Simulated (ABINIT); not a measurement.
# Cs2SnBr6 (Fm-3m): making up for missing bands

Aim: few bands, with and without a completion of the sum over empty states, for Cs2SnBr6 (Fm-3m).

Program: ABINIT 10.8.3. Level of theory: LDA and many-body steps on it, plane waves. Results are calculated unless marked as measured.

**1. Set-up**

Symmetry: Fm-3m, No. 225, cubic system. Conventional cell: a = 10.986 Å, b = 10.986 Å, c = 10.986 Å, α = 90.00°, β = 90.00°, γ = 90.00°. Nearest to Cs lie 12 Br at 3.89 Å. Sn has 6 Br at 2.63 Å nearest. Br has 1 Sn at 2.63 Å and 4 Cs at 3.89 Å nearest. Farther neighbours and most contacts between anions are not listed.

The cell and positions are those that the Materials Project relaxed with its own functionals (PBE, PBE+U or r2SCAN), kept fixed. Spin-orbit coupling is left out unless a step names it.

**2. Empty states on the mesh, 2×2×2 mesh, 315 bands**

This step: ABINIT 10.8.3; DFT, LDA, plane waves, norm-conserving pseudopotentials.

The sums over transitions need many empty states on a uniform mesh; this step solves for them.

run.abi reads:

```
acell 3*1.0 Angstrom
rprim 
  0.000000000000 5.493141607300 5.493141607300
  5.493141607300 0.000000000000 5.493141607300
  5.493141607300 5.493141607300 0.000000000000
ntypat 3
znucl 55 50 35
natom 9
typat 1 1 2 3 3 3 3 3 3
xred 
  0.750000000000 0.750000000000 0.750000000000
  0.250000000000 0.250000000000 0.250000000000
  0.000000000000 0.000000000000 0.000000000000
  0.239351610000 0.239351610000 0.760648390000
  0.760648390000 0.760648390000 0.239351610000
  0.760648390000 0.239351610000 0.239351610000
  0.239351610000 0.760648390000 0.239351610000
  0.239351610000 0.760648390000 0.760648390000
  0.760648390000 0.239351610000 0.760648390000
pp_dirpath "pseudos"
pseudos "Cs.upf, Sn.upf, Br.upf"
ecut 32
ngkpt 2 2 2
nshiftk 1
shiftk 0 0 0
kptopt 1
chksymbreak 0
iscf -2
irdden 1
istwfk *1
nband 315
nbdbuf 28
tolwfr 1e-09
nstep 60
prtvol 0
indata_prefix "in"
outdata_prefix "out"
tmpdata_prefix "tmp"
```

Command:

```
$ OMP_NUM_THREADS=1 mpirun -n 8 abinit run.abi > log
```

Numbers of over 12 decimals in the logs are rounded to 6 here.

Output:

```text
.Version 10.8.3 of ABINIT. v10.8.2 released Aug 2026.

 Symmetries : space group Fm -3 m (#225); Bravais cF (face-center cubic)
[... echo of the input left out ...]
== DATASET  1 ==================================================================
-   mpi_nproc: 8, omp_nthreads: 1 (-1 if OMP is not activated)
-    --> not optimal distribution: autoparal keyword recommended in input file <--

--- !DatasetInfo
iteration_state: {dtset: 1, }
dimensions: {natom: 9, nkpt: 3, mband: 315, nsppol: 1, nspinor: 1, nspden: 1, mpw: 19342, }
cutoff_energies: {ecut:  32.0, pawecutdg:  -1.0, }
[...]
1.70077    1.70077    1.70337    1.71889    1.71892    1.72981    1.72985    1.72995
   1.73219    1.73229    1.73256    1.73770    1.73822    1.73932    1.75703    1.75735
   1.75928    1.76192    1.77141
 prteigrs : prtvol=0 or 1, do not print more k-points.

== END DATASET(S) ==============================================================
================================================================================

 -outvars: echo values of variables after computation  --------
            nband         315
             nkpt           3
          spgroup         225
 [... the other variables as echoed above ...]

 Calculation completed.
```

The job ended after 6.3 min (8 MPI ranks of AMD EPYC 9R45, shared host; peak memory 1.3 GiB).

This step gave:

- gap: 1.223 eV
- k of the valence top: 0, 0, 0
- k of the conduction bottom: 0, 0, 0
- least direct gap: 1.223 eV
- k points computed: 3
- lowest point of the top converged band, above the valence top: 43.30 eV

On this mesh the gap is 1.223 eV.

The density comes from a self-consistent run that is not shown.

**3. Screening, 2×2×2 mesh, 287 bands, screening to 122.5 eV**

The RPA dielectric matrix is built and inverted for each q.

This step: RPA screening on LDA, plane waves, norm-conserving pseudopotentials.

run.abi: that of step 2 with these lines changed.

```diff
@@ -27,10 +27,11 @@
 chksymbreak 0
-iscf -2
-irdden 1
 istwfk *1
-nband 315
-nbdbuf 28
-tolwfr 1e-09
-nstep 60
-prtvol 0
+occopt 1
+irdwfk 1
+optdriver 3
+nband 287
+ecuteps 4.5
+inclvkb 2
+awtr 1
+symchi 1
 indata_prefix "in"
```

Output:

```text
.Version 10.8.3 of ABINIT. v10.8.2 released Aug 2026.

 Symmetries : space group Fm -3 m (#225); Bravais cF (face-center cubic)
[... echo of the input left out ...]
== DATASET  1 ==================================================================
-   mpi_nproc: 8, omp_nthreads: 1 (-1 if OMP is not activated)

--- !DatasetInfo
iteration_state: {dtset: 1, }
dimensions: {natom: 9, nkpt: 3, mband: 287, nsppol: 1, nspinor: 1, nspden: 1, mpw: 19342, }
cutoff_energies: {ecut:  32.0, pawecutdg:  -1.0, }
electrons: {nelect:   7.40000000E+01, charge:   0.00000000E+00, occopt:   1.00000000E+00, tsmear:   1.00000000E-02, }

 SCREENING: Calculation of the susceptibility and dielectric matrices

 Based on a program developped by R.W. Godby, V. Olevano, G. Onida, and L. Reining.
 Incorporated in ABINIT by V. Olevano, G.-M. Rignanese, and M. Torrent.
.Using double precision arithmetic ; gwpc =  8

[... cell and pseudopotentials left out ...]
--------------------------------------------------------------------------------

 ==== K-mesh for the wavefunctions ====
 Number of points in the irreducible wedge :     3
[... list of points left out ...]
 Together with 48 symmetry operations and time-reversal symmetry
 yields     8 points in the full Brillouin Zone.

 ==== Q-mesh for the screening function ====
 Number of points in the irreducible wedge :     3
[... list of points left out ...]
 Together with 48 symmetry operations and time-reversal symmetry
 yields     8 points in the full Brillouin Zone.

 setmesh: FFT mesh size selected  =    54x   54x   54
          total number of points  =       157464

 vcoul_init : cutoff-mode = AUXILIARY_FUNCTION
 q-points for optical limit:   1
     1)      0.000010    0.000020    0.000030

- screening: taking advantage of time-reversal symmetry
- Maximum band index for partially occupied states nbvw = 37
- Remaining bands to be divided among processors   nbcw = 250
- Number of bands treated by each node ~31

 Number of electrons calculated from density =   74.0000; Expected =   74.0000
 average of density, n =  0.033078
 r_s =    1.9325
 omega_plasma =   17.5439 [eV]

 calculating chi0 at frequencies [eV] :
  1    0.000000E+00    0.000000E+00
  2    0.000000E+00    1.754393E+01

--------------------------------------------------------------------------------
  q-point number  1        q = ( 0.000000, 0.000000, 0.000000) [r.l.u.]
--------------------------------------------------------------------------------
[... chi0 elements left out ...]
 For q-point:  0.000010 0.000020 0.000030
  dielectric constant =   3.9187
  dielectric constant without local fields =   4.8896

  Average fulfillment of the sum rule on Im[epsilon] for q-point    1 :     76.66  [%]
[... wings left out ...]
  q-point number  2        q = ( 0.500000, 0.000000, 0.000000) [r.l.u.]
--------------------------------------------------------------------------------
[... chi0 elements left out ...]
  Average fulfillment of the sum rule on Im[epsilon] for q-point    2 :     81.66  [%]

 [... 1 further q-points ...]
```

Elapsed: 1.7 min, on 8 MPI ranks; peak memory 8.5 GiB.

Numbers from this step:

| Property | Result |
| --- | --- |
| ε∞ with local fields, on this mesh, along the program's q direction | 3.919 |
| the same without local fields | 4.890 |
| plasma frequency | 17.54 eV |
| plane waves in the screening matrix | 965 |

Local fields lower ε∞ by 20 %. On a Γ-centred mesh this coarse the value itself is usually too large, while a short band sum pulls it down.

**4. 287 bands**

The self-energy is evaluated for the states that the input lists, and the levels follow from it, in one-shot runs by the linearised quasiparticle equation.

This step: G0W0 on LDA, plane waves, norm-conserving pseudopotentials.

run.abi: that of step 3 with these lines changed.

```diff
@@ -30,8 +30,15 @@
 irdwfk 1
-optdriver 3
+optdriver 4
 nband 287
+gwcalctyp 0
+ecutsigx 32
+symsigma 1
+nkptgw 1
+kptgw 
+  0.0000000000 0.0000000000 0.0000000000
+bdgw 
+  35 39
 ecuteps 4.5
-inclvkb 2
-awtr 1
-symchi 1
+irdscr 1
+ppmodel 1
 indata_prefix "in"
```

Output:

```text
.Version 10.8.3 of ABINIT. v10.8.2 released Aug 2026.

 Symmetries : space group Fm -3 m (#225); Bravais cF (face-center cubic)
[... echo of the input left out ...]
== DATASET  1 ==================================================================
-   mpi_nproc: 8, omp_nthreads: 1 (-1 if OMP is not activated)

--- !DatasetInfo
iteration_state: {dtset: 1, }
dimensions: {natom: 9, nkpt: 3, mband: 287, nsppol: 1, nspinor: 1, nspden: 1, mpw: 19342, }
cutoff_energies: {ecut:  32.0, pawecutdg:  -1.0, }
electrons: {nelect:   7.40000000E+01, charge:   0.00000000E+00, occopt:   1.00000000E+00, tsmear:   1.00000000E-02, }

 SIGMA: Calculation of the GW corrections

 Based on a program developped by R.W. Godby, V. Olevano, G. Onida, and L. Reining.
 Incorporated in ABINIT by V. Olevano, G.-M. Rignanese, and M. Torrent.
.Using double precision arithmetic ; gwpc =  8

[... cell and pseudopotentials left out ...]
--------------------------------------------------------------------------------

 ==== K-mesh for the wavefunctions ====
 Number of points in the irreducible wedge :     3
[... list of points left out ...]
 Together with 48 symmetry operations and time-reversal symmetry
 yields     8 points in the full Brillouin Zone.

 ==== Q-mesh for screening function ====
 Number of points in the irreducible wedge :     3
[... list of points left out ...]
 Together with 48 symmetry operations and time-reversal symmetry
 yields     8 points in the full Brillouin Zone.

 vcoul_init : cutoff-mode = AUXILIARY_FUNCTION
 q-points for optical limit:   1
     1)      0.000010    0.000020    0.000030
 setmesh: FFT mesh size selected  =    75x   75x   75
          total number of points  =       421875

 Number of electrons calculated from density =   74.0000; Expected =   74.0000
 average of density, n =  0.033078
 r_s =    1.9325
 omega_plasma =   17.5439 [eV]

 === KS Band Gaps ===
  >>>> For spin  1
   Minimum direct gap =   1.2229 [eV], located at k-point      :   0.0000  0.0000  0.0000
   Fundamental gap    =   1.2229 [eV], Top of valence bands at :   0.0000  0.0000  0.0000
                                       Bottom of conduction at :   0.0000  0.0000  0.0000
 SIGMA fundamental parameters:
 PLASMON POLE MODEL  1
 number of plane-waves for SigmaX                19339
 number of plane-waves for SigmaC and W            965
 number of plane-waves for wavefunctions         19339
 number of bands                                   287
 number of independent spin polarizations            1
 number of spinorial components                      1
 number of k-points in IBZ                           3
 number of q-points in IBZ                           3
 number of symmetry operations                      48
 number of k-points in BZ                            8
 number of q-points in BZ                            8
 number of frequencies for dSigma/dE                 9
 frequency step for dSigma/dE [eV]                0.25
 number of omega for Sigma on real axis              0
 max omega for Sigma on real axis  [eV]           0.00
 zcut for avoiding poles [eV]                     0.10

 EPSILON^-1 parameters (SCR file):
 dimension of the eps^-1 matrix on file            965
 dimension of the eps^-1 matrix used               965
 number of plane-waves for wavefunctions         19339
 number of bands                                   287
 number of q-points in IBZ                           3
 number of frequencies                               2
 number of real frequencies                          1
 number of imag frequencies                          1

 matrix elements of self-energy operator (all in [eV])

 Perturbative Calculation

--- !SelfEnergy_ee
iteration_state: {dtset: 1, }
kpoint     : [   0.000,    0.000,    0.000, ]
spin       : 1
KS_gap     :    1.223
QP_gap     :    3.112
Delta_QP_KS:    1.890
data: !SigmaeeData |
     Band     E0 <VxcDFT>   SigX SigC(E0)      Z dSigC/dE  Sig(E)    E-E0       E
       35   0.605 -12.957 -16.421   2.481   0.800  -0.251 -13.743  -0.786  -0.182
       36   0.605 -12.957 -16.421   2.481   0.800  -0.251 -13.743  -0.786  -0.182
       37   0.605 -12.957 -16.421   2.481   0.800  -0.251 -13.743  -0.786  -0.182
       38   1.827 -11.829  -8.579  -1.897   0.816  -0.226 -10.726   1.103   2.931
       39   5.288  -7.462  -3.155  -3.044   0.851  -0.175  -6.387   1.075   6.362

== END DATASET(S) ==============================================================
================================================================================

 -outvars: echo values of variables after computation  --------
           etotal      0.0000000000E+00
            nband         287
             nkpt           3
          spgroup         225
 [... the other variables as echoed above ...]

 Calculation completed.
```

It took 21 s on 8 MPI ranks; peak memory 5.9 GiB; 2.8 min of CPU time.

Numbers from this step:

- G0W0 gap on the points computed: 3.113 eV
- starting gap on the mesh: 1.223 eV
- k of the valence top: 0, 0, 0
- k of the conduction bottom: 0, 0, 0
- Z at the valence top: 0.8
- Z at the conduction bottom: 0.816
- least direct G0W0 gap on the computed points: 3.113 eV

The gap on the mesh goes from 1.22 eV to 3.11 eV, a correction of +1.89 eV.

**5. Screening, 2×2×2 mesh, 59 bands, screening to 122.5 eV**

This step: RPA screening on LDA, plane waves, norm-conserving pseudopotentials.

run.abi: that of step 4 with these lines changed.

```diff
@@ -30,15 +30,8 @@
 irdwfk 1
-optdriver 4
-nband 287
-gwcalctyp 0
-ecutsigx 32
-symsigma 1
-nkptgw 1
-kptgw 
-  0.0000000000 0.0000000000 0.0000000000
-bdgw 
-  35 39
+optdriver 3
+nband 59
 ecuteps 4.5
-irdscr 1
-ppmodel 1
+inclvkb 2
+awtr 1
+symchi 1
 indata_prefix "in"
```

Output:

```text
.Version 10.8.3 of ABINIT. v10.8.2 released Aug 2026.

 Symmetries : space group Fm -3 m (#225); Bravais cF (face-center cubic)
[... echo of the input left out ...]
== DATASET  1 ==================================================================
-   mpi_nproc: 8, omp_nthreads: 1 (-1 if OMP is not activated)

--- !DatasetInfo
iteration_state: {dtset: 1, }
dimensions: {natom: 9, nkpt: 3, mband: 59, nsppol: 1, nspinor: 1, nspden: 1, mpw: 19342, }
cutoff_energies: {ecut:  32.0, pawecutdg:  -1.0, }
electrons: {nelect:   7.40000000E+01, charge:   0.00000000E+00, occopt:   1.00000000E+00, tsmear:   1.00000000E-02, }

 SCREENING: Calculation of the susceptibility and dielectric matrices

 Based on a program developped by R.W. Godby, V. Olevano, G. Onida, and L. Reining.
 Incorporated in ABINIT by V. Olevano, G.-M. Rignanese, and M. Torrent.
.Using double precision arithmetic ; gwpc =  8

[... cell and pseudopotentials left out ...]
--------------------------------------------------------------------------------

 ==== K-mesh for the wavefunctions ====
 Number of points in the irreducible wedge :     3
[... list of points left out ...]
 Together with 48 symmetry operations and time-reversal symmetry
 yields     8 points in the full Brillouin Zone.

 ==== Q-mesh for the screening function ====
 Number of points in the irreducible wedge :     3
[... list of points left out ...]
 Together with 48 symmetry operations and time-reversal symmetry
 yields     8 points in the full Brillouin Zone.

 setmesh: FFT mesh size selected  =    54x   54x   54
          total number of points  =       157464

 vcoul_init : cutoff-mode = AUXILIARY_FUNCTION
 q-points for optical limit:   1
     1)      0.000010    0.000020    0.000030

- screening: taking advantage of time-reversal symmetry
- Maximum band index for partially occupied states nbvw = 37
- Remaining bands to be divided among processors   nbcw = 22
- Number of bands treated by each node ~2

 Number of electrons calculated from density =   74.0000; Expected =   74.0000
 average of density, n =  0.033078
 r_s =    1.9325
 omega_plasma =   17.5439 [eV]

 calculating chi0 at frequencies [eV] :
  1    0.000000E+00    0.000000E+00
  2    0.000000E+00    1.754393E+01

--------------------------------------------------------------------------------
  q-point number  1        q = ( 0.000000, 0.000000, 0.000000) [r.l.u.]
--------------------------------------------------------------------------------
[... chi0 elements left out ...]
 For q-point:  0.000010 0.000020 0.000030
  dielectric constant =   3.6279
  dielectric constant without local fields =   4.3367

  Average fulfillment of the sum rule on Im[epsilon] for q-point    1 :     19.21  [%]
[... wings left out ...]
  q-point number  2        q = ( 0.500000, 0.000000, 0.000000) [r.l.u.]
--------------------------------------------------------------------------------
[... chi0 elements left out ...]
  Average fulfillment of the sum rule on Im[epsilon] for q-point    2 :     27.99  [%]

 [... 1 further q-points ...]
```

The job ended after 16 s (8 MPI ranks; peak memory 5.9 GiB).

Numbers from this step:

```yaml
eps_infinity_with_local_fields_on_this_mesh_along_the_program_s_q_direction: 3.628
the_same_without_local_fields: 4.337
plasma_frequency: 17.54 eV
plane_waves_in_the_screening_matrix: 965
```

(Continued in part 2 of 2.)

[Paths, hosts, dates, memory and timing lines, banners, echoed tables and standing remarks are left out of the program output.]

[Logs are printed without paths, hosts, clocks, repeated set-up lines and the standing remarks that a program may print on its own settings, such as how far it seeks lower states.]

[Runs of the session that timed out or met a known fault of the program may be left out.]

[Hosts, paths, dates, database ids (printed as entryN), source tags and the programs' standing remarks are cut or masked in the printed files.]

[G0W0 gaps are taken among the corrected bands and points alone; a level outside them can change the order at an edge.]

[Where the unnamed code stands beside ABINIT at settings called matched, ABINIT's density can come from a denser mesh and the files from another edition; pairs whose starting gaps differed by over 0.03 eV were left out, so agreement reads better than it is.]
